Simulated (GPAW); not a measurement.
The Si K edge of atom 2 in SiOs (Pm-3m), with 8 Os at 2.54 Å and 6 Si at 2.94 Å (cube and octahedron, as in bcc, site symmetry m-3m), was computed in 2 ways: excited-electron core hole (neutral cell) and no core hole. Program and functional: GPAW, LDA, without spin-orbit coupling, Gaussian full width 0.9 eV up to 4 eV, rising linearly to 3.5 eV at 25 eV; cells of 2 and 18 atoms (the run without a hole in the smaller).

Each run is counted from its own lowest empty level or Fermi level and scaled to a mean of 1 over its first 20 eV.

```csv
E (eV),run 1,run 2
-2.0,0.00,0.00
-1.4,0.00,0.00
-0.8,0.01,0.01
-0.2,0.20,0.11
0.4,0.99,0.44
1.0,1.86,0.90
1.6,1.43,0.90
2.2,1.18,0.78
2.8,1.33,0.78
3.4,1.41,0.91
4.0,1.64,0.87
4.6,1.85,1.13
5.2,2.09,1.42
5.8,2.13,1.85
6.4,1.70,2.26
7.0,0.98,2.00
7.6,0.58,1.23
8.2,0.58,0.79
8.8,0.74,0.76
9.4,0.92,0.95
10.0,1.02,1.15
10.6,0.98,1.21
11.2,0.89,1.12
11.8,0.86,1.05
12.4,0.87,1.11
13.0,0.87,1.14
13.6,0.83,1.10
14.2,0.78,1.04
14.8,0.72,1.00
15.4,0.67,0.95
16.0,0.63,0.89
16.6,0.57,0.80
17.2,0.51,0.70
17.8,0.45,0.60
18.4,0.40,0.51
19.0,0.34,0.43
19.6,0.31,0.37
20.2,0.29,0.32
20.8,0.31,0.29
21.4,0.36,0.30
22.0,0.43,0.35
22.6,0.54,0.42
23.2,0.67,0.51
23.8,0.81,0.63
24.4,0.95,0.76
25.0,1.06,0.89
25.6,1.11,0.99
26.2,1.10,1.04
26.8,1.05,1.04
27.4,0.99,1.01
28.0,0.93,0.97
28.6,0.88,0.95
29.2,0.86,0.94
29.8,0.84,0.93
30.4,0.83,0.92
31.0,0.82,0.90
31.6,0.80,0.88
```

Which run is which?

Run 1: excited-electron core hole (neutral cell) (area from −2 to 6 eV 9.5, main maxima 1.1 eV (1.87), 5.6 eV (2.16) and 10.1 eV (1.02)). Run 2: no core hole (area from −2 to 6 eV 5.9, main maxima 1.3 eV (0.98), 6.5 eV (2.28), 10.5 eV (1.22) and 13.0 eV (1.14)). With each curve scaled to its own mean, the area from −2 to 6 eV with the hole is 9.5 against 5.9, and the centre of weight from −1 to 20 eV moves by -1.5 eV: the hole pulls the absorber's empty states down.

What the underlying runs cost (GPAW, LDA, SiOs, cutoff 430 eV), all on 4 MPI ranks of Arm Neoverse N1, shared host:

| run | atoms | k-mesh | spectrum's k-mesh | empty bands | core hole | wall time |
| --- | --- | --- | --- | --- | --- | --- |
| SCF | 2 | 8×8×8 | – | – | – | 6 s |
| core-level spectrum | 2 | 12×12×12 | 10×10×10 | 23 | – | 18 s |
| core-level spectrum | 18 | 4×4×4 | 6×6×6 | 183 | XCH | 38 min |

[Banner, clock and machine lines of the logs are left out without a mark of their own.]

[Logs are printed without paths, hosts, clocks, repeated set-up lines and the standing remarks that a program may print on its own settings, such as how far it seeks lower states.]

[Hosts, paths, dates, database ids (printed as entryN), source tags and the programs' standing remarks are cut or masked in the printed files.]

[Lists of maxima count a maximum above −3 eV only where it reaches 4 % of the highest in the window and stands out from its surroundings by 2 % of it (1.5 % where it reaches 55 %); shoulders and weaker maxima are passed over, and of the rest the first, up to two pre-edge ones and the few strongest are named.]
